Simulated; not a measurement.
**GaP (F-43m): Ga_i (6-fold void), q = +2**

Wanted: the geometry of Ga_i (6-fold void) at charge +2 in GaP (F-43m), and the states that it brings. We take a cell of 54 host atoms with 1 Ga put in.

Program: an electronic-structure code. Level of theory: plane-wave PAW DFT, r2SCAN and HSE06; relaxation and single points of a defect supercell at fixed charge in a uniform background. Results are calculated unless marked as measured.

## (1) Starting point

The cell holds 55 atoms: 28 Ga and 27 P. Cell: a = 11.565 Å, b = 11.565 Å, c = 11.565 Å, α = 60.0°, β = 60.0°, γ = 60.0°. It derives from GaP (space group F-43m). Nearest the centre at fractional (0.292, 0.792, 0.792): Ga55 at 0.00 Å, Ga35 at 2.26 Å, Ga31 at 2.26 Å, Ga23 at 2.26 Å, P16 at 2.26 Å, P12 at 2.26 Å, P18 at 2.26 Å, P54 at 3.54 Å. The cell carries charge +2.

As a file:

```xyz
55
Lattice="0.0000 8.1774 8.1774 8.1774 0.0000 8.1774 8.1774 8.1774 0.0000" Properties=species:S:1:pos:R:3 pbc="T T T"
Ga    0.0000    0.0000    0.0000
P     4.0887    4.0887    4.0887
Ga    2.7258    2.7258    0.0000
P     6.8145    6.8145    4.0887
Ga    5.4517    5.4517    0.0000
P     9.5404    9.5404    4.0887
Ga    2.7258    0.0000    2.7258
P     6.8145    4.0887    6.8145
Ga    5.4516    2.7258    2.7258
P     9.5403    6.8145    6.8145
Ga    8.1774    5.4517    2.7258
P    12.2662    9.5404    6.8145
Ga    5.4517    0.0000    5.4517
P     9.5404    4.0887    9.5404
Ga    8.1774    2.7258    5.4517
P    12.2662    6.8145    9.5404
Ga   10.9033    5.4517    5.4517
P    14.9920    9.5404    9.5404
Ga    0.0000    2.7258    2.7258
P     4.0887    6.8145    6.8145
Ga    2.7258    5.4516    2.7258
P     6.8145    9.5403    6.8145
Ga    5.4517    8.1774    2.7258
P     9.5404   12.2662    6.8145
Ga    2.7258    2.7258    5.4516
P     6.8145    6.8145    9.5403
Ga    5.4516    5.4516    5.4516
P     9.5403    9.5403    9.5403
Ga    8.1774    8.1774    5.4516
P    12.2662   12.2662    9.5403
Ga    5.4517    2.7258    8.1774
P     9.5404    6.8145   12.2662
Ga    8.1774    5.4516    8.1774
P    12.2662    9.5403   12.2662
Ga   10.9033    8.1774    8.1774
P    14.9920   12.2662   12.2662
Ga    0.0000    5.4517    5.4517
P     4.0887    9.5404    9.5404
Ga    2.7258    8.1774    5.4517
P     6.8145   12.2662    9.5404
Ga    5.4517   10.9033    5.4517
P     9.5404   14.9920    9.5404
Ga    2.7258    5.4517    8.1774
P     6.8145    9.5404   12.2662
Ga    5.4516    8.1774    8.1774
P     9.5403   12.2662   12.2662
Ga    8.1774   10.9033    8.1774
P    12.2662   14.9920   12.2662
Ga    5.4517    5.4517   10.9033
P     9.5404    9.5404   14.9920
Ga    8.1774    8.1774   10.9033
P    12.2662   12.2662   14.9920
Ga   10.9033   10.9033   10.9033
P    14.9920   14.9920   14.9920
Ga   12.9477    8.8589    8.8589
```

The host's dielectric constants go in as inputs: 10.68 for the electrons alone, 12.72 with the ions, computed on the host (DFPT, PBEsol).

The cell's shortest repeat is 11.6 Å.

The run is spin-polarised, with the moment locked to 1 μB.

## (2) Relaxation, r2SCAN

Random displacements of about 0.05 Å break the site symmetry at the start, so that the relaxation can reach a distorted minimum if there is one. Forces are taken on a 2×2×2 shifted mesh. The cell holds 2 electrons fewer than the neutral one, with a uniform background that keeps it neutral on the whole. The electron count is odd, so at least one spin is unpaired; this run locks the moment at 1 μB.

qp2_M1.relax/input.yaml reads:

```yaml
crystal:
  lattice:
    - [0.0, 2.7258125, 2.7258125]
    - [2.7258125, 0.0, 2.7258125]
    - [2.7258125, 2.7258125, 0.0]
  atoms:
    - { symbol: Ga, position: [0.0, 0.0, 0.0] }
    - { symbol: P, position: [0.75, 0.75, 0.75] }
  supercell: [3, 3, 3]
  defects:
    - { interstitial: { symbol: Ga, position: [0.291667, 0.791667, 0.791667] } }
total_charge: 2
basis:
  ecutwfc: 500
  xc_grid: 2
hamiltonian:
  xc: r2scan
  pseudopotentials: { kind: paw, paw: { folder: soft_1 } }
kpoints:
  mp_grid: { grid: [2, 2, 2], shift: [0.5, 0.5, 0.5] }
magnetization:
  spin_polarized: true
  initial_magnetization: 1
  spin_locking: { lock_magnetization: hard }
scf:
  occupations: { method: fixed }
  max_iter: 60
output:
  forces: true
  charged_corrections:
    epsilon: 10.68
    static_epsilon: 12.72
    defect_position: [0.291667, 0.791667, 0.791667]
relax:
  f_tol: 0.02
  max_steps: 60
  random_displacement: { amplitude: 0.05, seed: 8848 }
checkpoint:
  write: "../qp2_M1.relax.run"
  compress: false
  write_wavefunctions: true
  write_every: 100000
```

Command:

```
dft run input.yaml --threads 32 --pin off --max-ram 84787MiB --backend cuda --events-out ev --progress --plain --runs-dir out --max-vram 78GiB
```

Numbers of over 12 decimals in the logs are rounded to 6 here.

What it wrote:

```text
[... repeated set-up lines and file paths are left out, and long positions are rounded to six places ...]
Warning: This run holds its total moment fixed (magnetization.spin_locking.lock_magnetization: hard) and mixes its density by anderson or broyden (scf.mixing.algorithm, typed or taken by auto). [...]
Engine: dft, aarch64-unknown-linux-gnu
Pseudopotentials: kind: paw
Pseudopotential: Ga, paw, valence charge 13, recommended cutoff 500 eV (meta_gga), soft_1/Ga.paw
Pseudopotential: P, paw, valence charge 5, recommended cutoff 500 eV (meta_gga), soft_1/P.paw
Functional definition: r2SCAN
  parameter k0 = 0.174
  parameter k1 = 0.065
  parameter a1 = 4.9479
  exchange = r2scan_x(k0 = k0, k1 = k1, a1 = a1)
  correlation = r2scan_c
[...]
Crystal: 55 atoms, lattice volume = 1093.658 Å³
Basis set: ecut = 500 eV, 27725 PW (Γ), exchange–correlation on 180×180×180 points (8 copies of the dense FFT grid, shifted against one another)
Bands: 304, of which v1, the nominal top of the filled ones, is band 249 counted from 1 (248 counted from 0)
Symmetry: 1 space group operations
k-points: 4 of 8 (time reversal used)
Non-local potential: Ga, projectors of the file, l = 0: 2, l = 1: 2, l = 2: 3, l = 3: 1
Non-local potential: P, projectors of the file, l = 0: 2, l = 1: 2, l = 2: 1
PAW form: soft (Blöchl's): semilocal exchange-correlation on the pseudo side does not see the compensation charge
PAW frozen core: Ga, regenerated for the run's functional (the file was generated under x = pbe(κ = 0.804, μ = 0.219515), c = pbe(β = 0.066725))
PAW frozen core: P, regenerated for the run's functional (the file was generated under x = pbe(κ = 0.804, μ = 0.219515), c = pbe(β = 0.066725))
PAW one-centre angular grid: Ga, 590 points (default); XC on 160 Gauss nodes
PAW one-centre angular grid: P, 302 points (default); XC on 160 Gauss nodes
Initial density: superposition of atomic densities (chi_scale 0.1, normalization cell)
Starting moments: Σ|m| = 1 μB on 55 of 55 sites
Initial wavefunctions: pseudopotential atomic-orbital guess
[...]
Functional: x = r2scan, c = r2scan; τ floored in thin density (d = 2e-4 eV/Å³)
SCF iter   1: F=—  HF=-126663.948775 eV  |Δ(HF+E_count)|=         —  Δρ=2.87e-2 (↑2.71e-2 ↓2.87e-2)  dr2=2.38e1  dr2_τ=1.28e-1  dr2_m=4.87e-2  M=1.000 μB ∫|m|=1.036 μB  Hψ=9100
preconditioner: auto → Resta (q_TF=auto, 2.392 Å⁻¹)  ε∞=3.9  [insulator: Δε(μ)=0.006 eV  Ē_g=14.717 eV  n_scr=258 (ndim 8)  ℏωp=25.0 eV  f_vac=0.000  ε∞_Penn≈3.9]
spin=Collinear: Resta preconditioning applied to the charge; magnetization (m = ρ↑ − ρ↓) channel mixes plain (no charge-response kernel on spin).
SCF iter   2: F=—  HF=-126662.513414 eV  |Δ(HF+E_count)|=    1.44e0  Δρ=2.06e-2 (↑2.06e-2 ↓2.03e-2)  dr2=1.22e1  dr2_τ=1.51e-2  dr2_m=2.07e-3  M=1.000 μB ∫|m|=1.156 μB  Hψ=2680  κ⁻¹=1.0e0(r=1)
[...]
SCF iter  11: F=-126662.134443 eV  HF=-126662.134434 eV  |Δ(HF+E_count)|=   1.66e-5  Δρ=1.70e-5 (↑1.70e-5 ↓1.64e-5)  dr2=4.41e-6  dr2_τ=3.53e-8  dr2_m=3.97e-8  M=1.000 μB ∫|m|=1.145 μB  Hψ=7166
SCF 1 converged in 11 iterations: F = -126662.134443 eV  dr2 = 4.41e-6
  greatest PAW one-centre occupation: 0.994 electrons in one spin orbital (limit 2), on the Ga atom at site 54 (counted from 0), in its partial waves of l = 2
relax step   1: F+E_penalty+E_count = -126662.13444253 eV  Δ(F+E_penalty+E_count) = +0.000e0 eV  max|allowed force component| = 3.999e0 eV/Å  Δτ_max = 0.0000 Å  (11 SCF iters, dr2 threshold 1.00e-5 eV, accepted)
[... the SCF cycles and remarks between the steps are left out from here to the last step ...]
relax step   2: F+E_penalty+E_count = -126664.58544267 eV  Δ(F+E_penalty+E_count) = -2.451e0 eV  max|allowed force component| = 1.457e0 eV/Å  Δτ_max = 0.1664 Å  (8 SCF iters, dr2 threshold 1.00e-4 eV, accepted)
relax step   3: F+E_penalty+E_count = -126665.07826242 eV  Δ(F+E_penalty+E_count) = -4.928e-1 eV  max|allowed force component| = 3.711e-1 eV/Å  Δτ_max = 0.1273 Å  (7 SCF iters, dr2 threshold 1.00e-4 eV, accepted)
relax step   4: F+E_penalty+E_count = -126665.22753583 eV  Δ(F+E_penalty+E_count) = -1.493e-1 eV  max|allowed force component| = 3.137e-1 eV/Å  Δτ_max = 0.2000 Å  (9 SCF iters, dr2 threshold 8.93e-6 eV, accepted)
relax step   5: F+E_penalty+E_count = -126665.35049564 eV  Δ(F+E_penalty+E_count) = -1.230e-1 eV  max|allowed force component| = 2.145e-1 eV/Å  Δτ_max = 0.1927 Å  (9 SCF iters, dr2 threshold 6.38e-6 eV, accepted)
relax step   6: F+E_penalty+E_count = -126665.43479066 eV  Δ(F+E_penalty+E_count) = -8.430e-2 eV  max|allowed force component| = 1.188e-1 eV/Å  Δτ_max = 0.2000 Å  (8 SCF iters, dr2 threshold 2.15e-5 eV, accepted)
relax step   7: F+E_penalty+E_count = -126665.47962687 eV  Δ(F+E_penalty+E_count) = -4.484e-2 eV  max|allowed force component| = 5.654e-2 eV/Å  Δτ_max = 0.2000 Å  (9 SCF iters, dr2 threshold 4.33e-6 eV, accepted)
relax step   8: F+E_penalty+E_count = -126665.49021476 eV  Δ(F+E_penalty+E_count) = -1.059e-2 eV  max|allowed force component| = 9.641e-3 eV/Å  Δτ_max = 0.1360 Å  (11 SCF iters, dr2 threshold 7.24e-7 eV, accepted)
relax step   9: F+E_penalty+E_count = -126665.49021476 eV  Δ(F+E_penalty+E_count) = -3.638e-10 eV  max|allowed force component| = 9.646e-3 eV/Å  Δτ_max = 0.0000 Å  (2 SCF iters, accepted)
relax step  10: F+E_penalty+E_count = -126665.48916837 eV  Δ(F+E_penalty+E_count) = +1.046e-3 eV  max|allowed force component| = 8.737e-2 eV/Å  Δτ_max = 0.0500 Å  (11 SCF iters, rejected (line search))
relax step  11: F+E_penalty+E_count = -126665.49074959 eV  Δ(F+E_penalty+E_count) = -5.348e-4 eV  max|allowed force component| = 1.602e-2 eV/Å  Δτ_max = 0.0245 Å  (9 SCF iters, accepted)
relax step  12: F+E_penalty+E_count = -126665.49071177 eV  Δ(F+E_penalty+E_count) = +3.782e-5 eV  max|allowed force component| = 3.096e-2 eV/Å  Δτ_max = 0.0598 Å  (11 SCF iters, rejected (line search))
[...]
relax step  13: F+E_penalty+E_count = -126665.49114252 eV  Δ(F+E_penalty+E_count) = -3.929e-4 eV  max|allowed force component| = 7.235e-3 eV/Å  Δτ_max = 0.0288 Å  (9 SCF iters, accepted)
[...]
SCF iter   2: F=-126665.491143 eV  HF=-126665.491142 eV  |Δ(HF+E_count)|=   6.67e-8  Δρ=9.14e-7 (↑9.13e-7 ↓9.14e-7)  dr2=3.12e-8  dr2_τ=1.15e-10  dr2_m=2.36e-11  M=1.000 μB ∫|m|=1.172 μB  Hψ=6415
SCF 14 converged in 2 iterations: F = -126665.491143 eV  dr2 = 3.12e-8
[...]
NSCF: frozen V_eff on 4 k-points
the band table was solved once a step of the walk had ended and its energy, with any forces and stress, was formed, with the checks that follow a solve (8700 applications of the Hamiltonian). They found nothing against the state; [...]
SCF converged after 2 iterations
Stability not checked: this state was not tested for a lower state beside it, because the mixer in use, unlike msr1, does not test its closes by its own steps (another_mixer; see scf.mixing.algorithm and scf.lower_state_search)
Magnetization: 1.0000 μB (249.0000 up, 248.0000 down)
Absolute magnetization: 1.1036 μB (∫|ρ↑−ρ↓|, with the PAW one-centre terms)
Spin contamination: 0.0018 ħ² per cell (⟨S²⟩ above its minimum at these occupations)
Per-site moments (μB) at R_I (Å): [(0.00293493, 0.967138), (0.00262639, 0.966494), (0.000124078, 0.969611), [... 6 left out ...]
Free energy (F): -126665.491143 eV
Harris-Foulkes:  -126665.491142 eV  (|F-HF|=7.12e-8)
Internal energy: -126665.491143 eV  (E = F + TS)
E sigma→0 (E₀):  -126665.491143 eV
Fermi energy:    7.208377 (↑ 7.276274, ↓ 6.956781) eV
--- Per-component energies (eV) ---
  E_band       = -1818.235354
  E_kinetic    = 4955.686469
  E_local      = -46921.873035  (includes V_loc(G=0)·N_el)
  E_nonlocal   = -1691.758230
  E_hartree    = 28536.884094
  E_xc         = -3436.212364
  E_vxc        = -3360.039187  (∫ρ·V_xc dr)
  E_paw        = -71472.231668  (= ΣΔE_a)
  E_vpaw       = -12035.204215  (= ΣTr[D̂ρ^β])
  E_aug_tail   = 0.000880  (compensation charges beyond the density's cutoff)
  E_vtau       = 161.184184  (kinetic-family band-sum trace: ∫τ·v_τ [+ j·A + Jᵃ·Aᵃ] dr)
  E_ewald      = -36615.248719
  E_core_change = -20.738570  (= ΣΔE_core)
  E_smearing   = -0.000000  (= −TS)
  E_closure    = 0.000000  (closes the sum)
  E_deformation_potential = 27.474021  (in the stress; not in F)
  Σ components = -126665.491143   (vs F -126665.491143, Δ=0.00e0)
--- Forces (eV/Å), atoms counted from 1 ---
  atom   1  Ga     0.00041675     0.00198648     0.00162982
  atom   2  P      0.00439578     0.00228619     0.00259159
  [... 2 atoms left out ...]
  atom   5  Ga    -0.00434131     0.00128380     0.00298796
  [... 1 atom left out ...]
  [... 49 more lines of this table ...]
  max |Σ_I F_I| component: 8.65e-4 eV/Å
--- Charged-cell corrections in eV (Makov–Payne, q = +2.000 e, ε = 12.720) ---
  F (periodic)     = -126665.491143  (uncorrected; the corrections below are reported, never added to it)
  E_corr1          = +0.634708  (monopole, q²α_M/2εL)
  F Makov-Payne    = -126664.856435  (F + E_corr1; no measured alignment; for a localised charge, not one spread in a band: unchecked)
  no potential alignment in this run, which stands beside a crystal: run the host's input off dft write-host-input, and read the two finished runs by dft place-levels (neither reads a slab, a wire or a sheet, whose cell leaves a vacuum)
--- Band table (eV; the first three rows and the last of 8) ---
  k-point 0 ↑: bands = ["-8.7687", "-8.7679", "-8.7634", "-8.7567", "-8.7564", "-8.3448", "-8.2619", "-8.2614", "-8.2579", "-8.2270", [... rest cut ...]
  k-point 1 ↑: bands = ["-8.7686", "-8.7681", "-8.7634", "-8.7567", "-8.7564", "-8.3442", "-8.2613", "-8.2603", "-8.2571", "-8.2275", [... rest cut ...]
--- Relaxed structure (13 steps of the walk, 11 accepted, 0 SCFs on fresh bases) ---
  F+E_penalty+E_count = -126665.49114252 eV   max|allowed force component| = 7.235e-3 eV/Å
  atoms:
    - { symbol: Ga, position: [-0.005284, 0.001655, 0.000827] }
    - { symbol: P, position: [0.247320, 0.251001, 0.250174] }
    [... 2 atoms left out ...]
    - { symbol: Ga, position: [-0.005371, 0.001709, 0.668812] }
    [... 1 atom left out ...]
  [... 49 more lines of this table ...]
```

Run time: 35 s. Hardware: 1 × NVIDIA GB200 with 32 threads of Arm Neoverse V2, shared host; peak memory 5.1 GiB.

Relaxation path:

| step | energy less that of the first step (eV) | largest force component (eV/Å) |
| --- | --- | --- |
| 1 | 0.0000 | 3.9988 |
| 2 | -2.4510 | 1.4573 |
| 3 | -2.9438 | 0.3711 |
| 4 | -3.0931 | 0.3137 |
| 5 | -3.2161 | 0.2145 |
| 6 | -3.3003 | 0.1188 |
| 7 | -3.3452 | 0.0565 |
| 8 | -3.3558 | 0.0096 |
| 9 | -3.3558 | 0.0096 |
| 10 | -3.3547 | 0.0874 |
| 11 | -3.3563 | 0.0160 |
| 12 | -3.3563 | 0.0310 |
| 13 | -3.3567 | 0.0072 |

Relaxation steps 10, 12 were tried and not accepted.

The atoms that moved most (Å, from the sites as typed, ahead of the random displacement, the mean shift of all atoms taken out):

```csv
atom,dx,dy,dz,length
Ga55,-0.655,0.656,0.660,1.138
Ga23,0.125,-0.127,0.107,0.208
Ga35,-0.107,-0.123,-0.125,0.205
Ga31,0.123,0.106,-0.125,0.205
Ga53,-0.091,0.091,0.089,0.157
P4,0.080,-0.079,0.052,0.124
P10,-0.051,-0.079,-0.079,0.123
P8,0.078,0.050,-0.078,0.122
```

The largest force component ends at 0.0072 eV/Å, within the tolerance of 0.02 eV/Å. The energy fell by 3.36 eV, counted from the randomly displaced start.

Neighbours of Ga55 at the end:

| atom | distance (Å) |
| --- | --- |
| Ga23 | 2.550 |
| Ga31 | 2.551 |
| Ga35 | 2.554 |
| Ga53 | 2.560 |
| P18 | 2.727 |
| P16 | 2.729 |
| P12 | 2.733 |
| P34 | 2.754 |
| P30 | 2.758 |
| P28 | 2.760 |

(Part 1 of 2 ends here.)

[Logs are printed without paths, hosts, clocks, repeated set-up lines and the standing remarks that a program may print on its own settings, such as how far it seeks lower states.]

[Hosts, paths, dates, database ids (printed as entryN), source tags and the programs' standing remarks are cut or masked in the printed files.]

[A defect's name tells the site on which it was built; relaxed atoms can leave that site.]

[For some hosts the program warned that the k-mesh of the response run may be too coarse for force constants and the static dielectric constant; such warnings are not shown here.]
